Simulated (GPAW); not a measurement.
## The (100) face of rock-salt PbS (12-atom slab): surface electronic structure

Aim: the bands that angle-resolved photoemission would see on the (100) face of rock-salt PbS (12-atom slab), and the vacuum level. Spin–orbit coupling is left out of the bands unless a step names it.

Main program and level: GPAW 26.7.0; DFT, PBEsol, PAW datasets of GPAW, plane waves, scalar-relativistic.

### 1. Starting point

The cell holds 12 atoms: 6 Pb and 6 S. Cell: a = 4.194 Å, b = 5.931 Å, c = 30.829 Å, α = 90.0°, β = 90.0°, γ = 135.0°. It derives from PbS. How the cell was made: stoichiometric; both faces alike; atoms in the cell: 12. Regions: L1, 2 atoms (1 S and 1 Pb); L2, 2 atoms (1 S and 1 Pb); L3, 2 atoms (1 Pb and 1 S); rest, 6 atoms (3 Pb and 3 S). Vacuum lies along c.

Coordinates:

```xyz
12
Lattice="4.1942 0.0000 0.0000 -4.1942 4.1942 0.0000 0.0000 0.0000 30.8287" Properties=species:S:1:pos:R:3
Pb    0.0000    4.1942   22.8288
S     2.0971    2.0971   22.8288
Pb    2.0971    2.0971   19.8630
S     0.0000    4.1942   19.8630
Pb    0.0000    4.1942   16.8972
S     2.0971    2.0971   16.8972
Pb    2.0971    2.0971   13.9315
S     0.0000    4.1942   13.9315
Pb    0.0000    4.1942   10.9657
S     2.0971    2.0971   10.9657
Pb    2.0971    2.0971    8.0000
S     0.0000    4.1942    8.0000
```

### 2. Relaxation

Levels and vacuum steps follow bond lengths, so the atoms are relaxed first. 4 atoms are held to stand for the bulk.

File run.py:

```python
import json
import numpy as np
from ase import Atoms
from ase.parallel import paropen
from gpaw import GPAW, PW, FermiDirac, Mixer, MixerDif, setup_paths
from ase.constraints import FixAtoms
from ase.optimize import BFGS

setup_paths.insert(0, '.')
atoms = Atoms(['Pb', 'S', 'Pb', 'S', 'Pb', 'S', 'Pb', 'S', 'Pb', 'S', 'Pb', 'S'],
              cell=[[4.194204, 0.0, 0.0], [-4.194204, 4.194204, 0.0], [0.0, 0.0, 30.82875]],
              scaled_positions=[[1.0, 1.0, 0.740502], [1.0, 0.5, 0.740502], [1.0, 0.5, 0.644301], [1.0, 1.0, 0.644301], [1.0, 1.0, 0.5481], [1.0, 0.5, 0.5481], [1.0, 0.5, 0.4519], [1.0, 1.0, 0.4519], [1.0, 1.0, 0.355699], [1.0, 0.5, 0.355699], [1.0, 0.5, 0.259498], [1.0, 1.0, 0.259498]],
              pbc=(True, True, True))
params = dict(mode=PW(420),
              xc='PBEsol',
              kpts={'size': (8, 8, 1), 'gamma': True},
              occupations=FermiDirac(0.02),
              nbands=-11,
              maxiter=200,
              txt='gs.txt',
              mixer=Mixer(0.05, 8, 80))
atoms.set_constraint(FixAtoms([4, 5, 6, 7]))
atoms.calc = calc = GPAW(**params)
opt = BFGS(atoms, trajectory='relax.traj', logfile='relax.log')
done = opt.run(fmax=0.03, steps=45)
atoms.get_potential_energy()
ef = calc.get_fermi_level()
nk, ns = len(calc.get_ibz_k_points()), calc.get_number_of_spins()
out = dict(free=atoms.get_potential_energy(force_consistent=True), ef=ef, nel=calc.get_number_of_electrons(), cell=atoms.cell[:], frac=atoms.get_scaled_positions(wrap=False),
           eig=[[calc.get_eigenvalues(k, s) for k in range(nk)] for s in range(ns)], forces=atoms.get_forces(apply_constraint=False), done=bool(done))
out['v'] = calc.get_electrostatic_potential().mean(axis=(0, 1))
with paropen('out.json', 'w') as f:
    json.dump(out, f, default=lambda a: a.tolist())
```

Started as:

```sh
$ gpaw-setup -f PBEsol Pb > setup.log
$ gpaw-setup -f PBEsol S > setup.log
$ OMP_NUM_THREADS=1 mpirun -n 4 gpaw python run.py > run.log
```

The program printed:

```text
__  _  _
 | _ |_)|_||  |
 |__||  | ||/\| - 26.7.0

units:  Angstrom and eV
cores:  4
OpenMP: True

Versions:

Paths:

Git-hashes:

OMP_NUM_THREADS: 1

Environment variables:
  GPAW_CPUPY:          False
  GPAW_DEBUG:          False
  GPAW_MPI_BACKEND:    cgpaw
  GPAW_MPI_OPTIONS:    None
  GPAW_NO_C_EXTENSION: False
  GPAW_NO_GPU_MPI:     False
  GPAW_TRACE:          False
  GPAW_USE_GPUS:       False

Input parameters:
  mode=PW(ecut=420.0),
  kpts=MonkhorstPack(size=(8, 8, 1), gamma=True),
  maxiter=200,
  mixer=Pulay(name='pulay', nmaxold=8, beta=0.05, weight=80, sigma=0.015, g_ss=None),
  nbands=-11,
  occupations=Occupations(name='fermi-dirac', width=0.02, fixmagmom=False),
  xc=XC(name='PBEsol')

Diagonalizing LCAO Hamiltonian
Converting LCAO to pw mode

         Pb
            S

         S

            Pb

         Pb
            S

         S
            Pb

         Pb

            S

         S
            Pb

Atoms  # Å, Bohr magnetons
|    | symbol |        x |        y |         z |    initial magnetic moments |
|----|--------|----------|----------|-----------|-----------------------------|
|  0 |     Pb | 0.000000 | 4.194204 | 22.828751 | ( 0.0000,  0.0000,  0.0000) |
|  1 |      S | 2.097102 | 2.097102 | 22.828751 | ( 0.0000,  0.0000,  0.0000) |
|  2 |     Pb | 2.097102 | 2.097102 | 19.862994 | ( 0.0000,  0.0000,  0.0000) |
|  3 |      S | 0.000000 | 4.194204 | 19.862994 | ( 0.0000,  0.0000,  0.0000) |
|  4 |     Pb | 0.000000 | 4.194204 | 16.897238 | ( 0.0000,  0.0000,  0.0000) |
|  5 |      S | 2.097102 | 2.097102 | 16.897238 | ( 0.0000,  0.0000,  0.0000) |
|  6 |     Pb | 2.097102 | 2.097102 | 13.931512 | ( 0.0000,  0.0000,  0.0000) |
|  7 |      S | 0.000000 | 4.194204 | 13.931512 | ( 0.0000,  0.0000,  0.0000) |
|  8 |     Pb | 0.000000 | 4.194204 | 10.965756 | ( 0.0000,  0.0000,  0.0000) |
|  9 |      S | 2.097102 | 2.097102 | 10.965756 | ( 0.0000,  0.0000,  0.0000) |
| 10 |     Pb | 2.097102 | 2.097102 |  7.999999 | ( 0.0000,  0.0000,  0.0000) |
| 11 |      S | 0.000000 | 4.194204 |  7.999999 | ( 0.0000,  0.0000,  0.0000) |

Unit cell  # Å
| periodic |         x |        y |         z |   lengths |     angles |
|----------|-----------|----------|-----------|-----------|------------|
|      yes |  4.194204 | 0.000000 |  0.000000 |  4.194204 |  90.000000 |
|      yes | -4.194204 | 4.194204 |  0.000000 |  5.931500 |  90.000000 |
|      yes |  0.000000 | 0.000000 | 30.828750 | 30.828750 | 135.000000 |

Number of symmetries: 4
Symmetry operations  # r_c * U_cc + t_c -> r_c
|   | kind |            matrix            |
|---|------|------------------------------|
| 0 |  σ   |  1, 1, 0,  0,-1, 0,  0, 0, 1 |
| 1 |  E   |  1, 0, 0,  0, 1, 0,  0, 0, 1 |
| 2 |  C2  | -1, 0, 0,  0,-1, 0,  0, 0, 1 |
| 3 |  σ   | -1,-1, 0,  0, 1, 0,  0, 0, 1 |

BZ-sampling:
  Number of BZ points: 64
  Number of IBZ points: 21

  Monkhorst-Pack size: [8, 8, 1]
  Monkhorst-Pack shift: [0.0625, 0.0625, 0.0]

K-points  # in reciprocal-cell coordinates
|     |                                coordinates |     weight |
|-----|--------------------------------------------|------------|
|   0 | (  0.00000000,   0.00000000,   0.00000000) | 0.01562500 |
|   1 | (  0.12500000,  -0.25000000,   0.00000000) | 0.03125000 |
|   2 | (  0.12500000,  -0.12500000,   0.00000000) | 0.06250000 |
|   3 | (  0.12500000,   0.00000000,   0.00000000) | 0.03125000 |
|   4 | (  0.25000000,  -0.37500000,   0.00000000) | 0.06250000 |
|   5 | (  0.25000000,  -0.25000000,   0.00000000) | 0.06250000 |
|   6 | (  0.25000000,  -0.12500000,   0.00000000) | 0.06250000 |
|   7 | (  0.25000000,   0.00000000,   0.00000000) | 0.03125000 |
|   8 | (  0.25000000,   0.50000000,   0.00000000) | 0.03125000 |
|   9 | (  0.37500000,  -0.37500000,   0.00000000) | 0.06250000 |
| ... |                                            |            |
|  20 | (  0.50000000,   0.50000000,   0.00000000) | 0.03125000 |

Plane wave coefficients: 10664
Cutoff: 420.0 eV

Spin-components: 1 (collinear spins)
Bands:           71
Projectors:      66
Spin-degeneracy: 2
Datatype:        complex128

  Storage: CPU
  Wave functions: 249_700_752 bytes (62_425_188 per core)
  Projectors: 112_541_184 bytes (28_135_296 per core)

Parallelization:
  kpt:    4
  domain: 1
  band:   1

Density:
  Valence electrons: 120.0
  Components: 1
  Grid points: [ 30  30 147]
  Charge: 0.0  # |e|

Potential:
  Grid points: [ 30  30 147]

species:
  Pb:
    name:    Lead
    Z:       82.0
    valence: 14
    core:    68
    charge:  0.0  # [|e|]
    compensation charges:
      type: gauss
      rc: 0.38  # [Å]
      lmax: 2
    cutoffs:
      filter: 2.36  # [Å]
      core: 2.43  # [Å]
    projectors
    | kind |    occ | energy [eV] | rcut [Å] |
    |------|--------|-------------|----------|
    |   6s |  2.000 |     -12.024 |    1.259 |
    |   6p |  2.000 |      -3.525 |    1.275 |
    |   5d | 10.000 |     -21.194 |    1.217 |
    |    s |        |      15.187 |    1.259 |
    |    p |        |      23.686 |    1.275 |
    |    d |        |       6.017 |    1.217 |

    Using partial waves for Pb as LCAO basis

  S:
    name:    Sulfur
    Z:       16.0
    valence: 6
    core:    10
    charge:  0.0  # [|e|]
    compensation charges:
      type: gauss
      rc: 0.24  # [Å]
      lmax: 2
    cutoffs:
      filter: 1.77  # [Å]
      core: 1.66  # [Å]
    projectors
    | kind |    occ | energy [eV] | rcut [Å] |
    |------|--------|-------------|----------|
    |   3s |  2.000 |     -17.192 |    0.974 |
    |   3p |  4.000 |      -6.978 |    0.979 |
    |    s |        |      10.020 |    0.974 |
    |    p |        |      20.234 |    0.979 |
    |    d |        |       0.000 |    0.900 |

    Using partial waves for S as LCAO basis

Reference energy: -3467779.161542  # eV

eigensolver:
  PPCG
  Converge bands: occupied
  niter=2

density mixing:
  Pulay-Mixer
  Linear mixing parameters: 0.05
  Old densities: 8
  Fourier metric: weight=80, sigma=0.015

occupation numbers:
  Fermi-Dirac:
    width: 0.0200  # eV

poisson solver:
  ecut: 3360.0  # eV

xc functional:
  name: PBEsol with 2 nearest neighbor stencil

Initialization done in: 6.151 s

convergence criteria:
- Maximum [total energy] change in last 3 cyles: 0.0005 eV / valence electron
- Maximum integral of absolute [dens]ity change: 0.0001 electrons / valence electron
- Maximum integral of absolute [eigenst]ate change: 4e-08 eV^2 / valence electron
maximum number of iterations: 200

SCF iterations
|iter     |     time |      energy | eigst |  dens |
|---------|----------|-------------|-------|-------|
[...]
|        ... |               |           |
[...]
Gap: 0.897 eV
Transition (v -> c):
  (s=0, k=20, n=59, [0.50, 0.50, 0.00]) -> (s=0, k=20, n=60, [0.50, 0.50, 0.00])
No difference between direct/indirect transitions

Forces  # eV/Ang
|        x |       y |        z |
|----------|---------|----------|
[...]
Force computation time: 1.591  # s

[...]
Pb

            S

         S
            Pb

Atoms  # Å, Bohr magnetons
|    | symbol |         x |        y |         z |    initial magnetic moments |
|----|--------|-----------|----------|-----------|-----------------------------|
[...]
|  8 |     Pb |  0.000000 | 4.194204 | 10.876683 | ( 0.0000,  0.0000,  0.0000) |
|  9 |      S |  2.097102 | 2.097102 | 10.856182 | ( 0.0000,  0.0000,  0.0000) |
| 10 |     Pb |  2.097102 | 2.097102 |  8.105142 | ( 0.0000,  0.0000,  0.0000) |
| 11 |      S | -0.000000 | 4.194204 |  8.113408 | ( 0.0000,  0.0000,  0.0000) |

Unit cell  # Å
| periodic |         x |        y |         z |   lengths |     angles |
|----------|-----------|----------|-----------|-----------|------------|
|      yes |  4.194204 | 0.000000 |  0.000000 |  4.194204 |  90.000000 |
|      yes | -4.194204 | 4.194204 |  0.000000 |  5.931500 |  90.000000 |
|      yes |  0.000000 | 0.000000 | 30.828750 | 30.828750 | 135.000000 |

Initialization done in: 2.426 s

convergence criteria:
- Maximum [total energy] change in last 3 cyles: 0.0005 eV / valence electron
- Maximum integral of absolute [dens]ity change: 0.0001 electrons / valence electron
- Maximum integral of absolute [eigenst]ate change: 4e-08 eV^2 / valence electron
maximum number of iterations: 200

SCF iterations
|iter     |     time |      energy | eigst |  dens |
|---------|----------|-------------|-------|-------|
|iter:   1|    2011s |  -57.113093c| -5.11 |       |
|iter:   2|    2028s |  -57.113094c| -6.56 | -4.43c|
|iter:   3|    2044s |  -57.113093c| -7.22 | -4.51c|
|iter:   4|    2052s |  -57.113093c| -7.85c| -4.61c|

Converged in 4 steps
SCF loop duration: 56.511 s (14.128 s/step)
Energy contributions relative to reference atoms: (reference = -3467779.161542)

Energy contributions:
  Kinetic:          95.332786
  Coulomb:         -99.912196
  Zero:              0.217752
  External:          0.000000
  Xc:              -52.751435
  Entropy:          -0.000000
  Spinorbit:         0.000000
  ----------------------------
  Free energy:     -57.113093
  Extrapolated:    -57.113093

dipole moment: (-93.613831, -93.613486, 0.002565)  # |e|*Ang

Fermi level: 1.893
Eigenvalues  # (at kpt = [0.000, 0.000, 0.000])
| band index |      eig [eV] | occ [0-2] |
|------------|---------------|-----------|
[...]
|        ... |               |           |
[...]
|        ... |               |           |
[...]
Gap: 0.897 eV
Transition (v -> c):
  (s=0, k=20, n=59, [0.50, 0.50, 0.00]) -> (s=0, k=20, n=60, [0.50, 0.50, 0.00])
No difference between direct/indirect transitions

Forces  # eV/Ang
|        x |        y |        z |
|----------|----------|----------|
[...]
Force computation time: 1.575  # s

         Pb
            S

         S

            Pb

         Pb
            S

         S
            Pb

         Pb

            S

         S
            Pb

Atoms  # Å, Bohr magnetons
|    | symbol |         x |        y |         z |    initial magnetic moments |
|----|--------|-----------|----------|-----------|-----------------------------|
|  0 |     Pb | -0.000000 | 4.194204 | 22.726335 | ( 0.0000,  0.0000,  0.0000) |
|  1 |      S |  2.097102 | 2.097102 | 22.716722 | ( 0.0000,  0.0000,  0.0000) |
|  2 |     Pb |  2.097102 | 2.097102 | 19.946561 | ( 0.0000,  0.0000,  0.0000) |
|  3 |      S | -0.000000 | 4.194204 | 19.971841 | ( 0.0000,  0.0000,  0.0000) |
|  4 |     Pb |  0.000000 | 4.194204 | 16.897238 | ( 0.0000,  0.0000,  0.0000) |
|  5 |      S |  2.097102 | 2.097102 | 16.897238 | ( 0.0000,  0.0000,  0.0000) |
|  6 |     Pb |  2.097102 | 2.097102 | 13.931512 | ( 0.0000,  0.0000,  0.0000) |
|  7 |      S |  0.000000 | 4.194204 | 13.931512 | ( 0.0000,  0.0000,  0.0000) |
|  8 |     Pb |  0.000000 | 4.194204 | 10.882221 | ( 0.0000,  0.0000,  0.0000) |
|  9 |      S |  2.097102 | 2.097102 | 10.856911 | ( 0.0000,  0.0000,  0.0000) |
| 10 |     Pb |  2.097102 | 2.097102 |  8.102378 | ( 0.0000,  0.0000,  0.0000) |
| 11 |      S | -0.000000 | 4.194204 |  8.112017 | ( 0.0000,  0.0000,  0.0000) |

Unit cell  # Å
| periodic |         x |        y |         z |   lengths |     angles |
|----------|-----------|----------|-----------|-----------|------------|
|      yes |  4.194204 | 0.000000 |  0.000000 |  4.194204 |  90.000000 |
|      yes | -4.194204 | 4.194204 |  0.000000 |  5.931500 |  90.000000 |
|      yes |  0.000000 | 0.000000 | 30.828750 | 30.828750 | 135.000000 |

Initialization done in: 2.507 s

convergence criteria:
- Maximum [total energy] change in last 3 cyles: 0.0005 eV / valence electron
- Maximum integral of absolute [dens]ity change: 0.0001 electrons / valence electron
- Maximum integral of absolute [eigenst]ate change: 4e-08 eV^2 / valence electron
maximum number of iterations: 200

SCF iterations
|iter     |     time |      energy | eigst |  dens |
|---------|----------|-------------|-------|-------|
|iter:   1|    2071s |  -57.113450c| -4.01 |       |
|iter:   2|    2089s |  -57.113376c| -5.47 | -3.45 |
|iter:   3|    2106s |  -57.113210c| -4.61 | -3.53 |
|iter:   4|    2125s |  -57.113209c| -5.99 | -3.89 |
|iter:   5|    2141s |  -57.113200c| -6.09 | -3.95 |
|iter:   6|    2157s |  -57.113199c| -6.98 | -4.15c|
|iter:   7|    2173s |  -57.113197c| -7.08 | -4.22c|
|iter:   8|    2189s |  -57.113196c| -7.23 | -4.50c|
|iter:   9|    2197s |  -57.113196c| -7.96c| -4.81c|

Converged in 9 steps
SCF loop duration: 141.254 s (15.695 s/step)
Energy contributions relative to reference atoms: (reference = -3467779.161542)

Energy contributions:
  Kinetic:          94.993416
  Coulomb:         -99.630281
  Zero:              0.217252
  External:          0.000000
  Xc:              -52.693584
  Entropy:          -0.000000
  Spinorbit:         0.000000
  ----------------------------
  Free energy:     -57.113196
  Extrapolated:    -57.113196

dipole moment: (-93.613811, -93.613422, 0.002866)  # |e|*Ang

Fermi level: 1.893
Eigenvalues  # (at kpt = [0.000, 0.000, 0.000])
| band index |      eig [eV] | occ [0-2] |
|------------|---------------|-----------|
[...]
|        ... |               |           |
[...]
|         61 |         3.932 |     0.000 |
|         62 |         4.934 |     0.000 |
|         63 |         5.153 |     0.000 |
|         64 |         5.530 |     0.000 |
|         65 |         5.706 |     0.000 |
|         66 |         5.757 |     0.000 |
|         67 |         6.107 |     0.000 |
|        ... |               |           |
|         70 |         6.492 |     0.000 |

Gap: 0.893 eV
Transition (v -> c):
  (s=0, k=20, n=59, [0.50, 0.50, 0.00]) -> (s=0, k=20, n=60, [0.50, 0.50, 0.00])
No difference between direct/indirect transitions

Forces  # eV/Ang
|        x |        y |        z |
|----------|----------|----------|
[...]
|  0.00000 |  0.00000 | -0.17735 |  # Pb   4
|  0.00000 |  0.00000 | -0.27142 |  # S    5
|  0.00000 |  0.00000 |  0.17706 |  # Pb   6
| -0.00000 | -0.00000 |  0.27144 |  # S    7
|  0.00000 |  0.00000 | -0.00785 |  # Pb   8
|  0.00000 |  0.00000 | -0.00500 |  # S    9
|  0.00000 | -0.00000 |  0.01501 |  # Pb  10
|  0.00000 |  0.00000 |  0.00407 |  # S   11

Force computation time: 1.568  # s

timing:  # [seconds]
  Total:  2221.394  # ━━━━━━━━━━━━━━━━━━━━━━━━━━━━━━━━━━━━━━━━━━━━━━━━━━━━━━━
  Init:      5.723  #
  SCF:    2164.305  # ━━━━━━━━━━━━━━━━━━━━━━━━━━━━━━━━━━━━━━━━━━━━━━━━━━━━━╸
  Forces:   20.736  # ╸
  Move:     29.277  # ╸

Max RSS: 466.793  # MiB
```

It took 37 min on 4 MPI ranks of Arm Neoverse V1, shared host.

The steps of the relaxation:

```tsv
step	energy less that of the first step (eV)	largest force (eV/Å)
1	0.0000	0.4253
2	-0.0157	0.4104
3	-0.1215	0.4853
4	-0.1674	0.1634
5	-0.1785	0.0920
6	-0.1793	0.0594
7	-0.1795	0.0543
8	-0.1747	0.1550
9	-0.1806	0.0418
10	-0.1809	0.0349
11	-0.1812	0.0383
12	-0.1813	0.0332
13	-0.1814	0.0150
```

The atoms that moved most (Å):

```tsv
atom	dx	dy	dz	length
S2	0.000	0.000	-0.112	0.112
S12	0.000	0.000	0.112	0.112
S4	0.000	0.000	0.109	0.109
S10	0.000	0.000	-0.109	0.109
Pb1	0.000	0.000	-0.102	0.102
Pb11	0.000	0.000	0.102	0.102
Pb3	0.000	0.000	0.084	0.084
Pb9	0.000	0.000	-0.084	0.084
```

Final coordinates:

```xyz
12
Lattice="4.1942 0.0000 0.0000 -4.1942 4.1942 0.0000 0.0000 0.0000 30.8287" Properties=species:S:1:pos:R:3
Pb    0.0000    4.1942   22.7263
S     2.0971    2.0971   22.7167
Pb    2.0971    2.0971   19.9466
S     0.0000    4.1942   19.9718
Pb    0.0000    4.1942   16.8972
S     2.0971    2.0971   16.8972
Pb    2.0971    2.0971   13.9315
S     0.0000    4.1942   13.9315
Pb    0.0000    4.1942   10.8822
S     2.0971    2.0971   10.8569
Pb    2.0971    2.0971    8.1024
S     0.0000    4.1942    8.1120
```

Numbers from this step:

| Quantity | Value |
| --- | --- |
| free energy | -57.1132 eV |
| Fermi energy | 1.893 eV |
| gap on the k-mesh | 0.8928 eV |
| ionisation potential, upper face | 4.479 eV |
| upper vacuum level less the lowest empty level (Kohn–Sham affinity) | 3.586 eV |
| ionisation potential, lower face | 4.479 eV |

The relaxation ends 15 meV an atom lower, with a reported largest force of 0.015 eV/Å.

[end of part 1 of 3]

[Logs are printed without paths, hosts, clocks, repeated set-up lines and the standing remarks that a program may print on its own settings, such as how far it seeks lower states.]

[Hosts, paths, dates, database ids (printed as entryN), source tags and the programs' standing remarks are cut or masked in the printed files.]

[Maps of the electrostatic potential energy from the unnamed code leave out the sawtooth potential of an applied field or a dipole correction, so their vacuum need not be flat; work functions include it.]
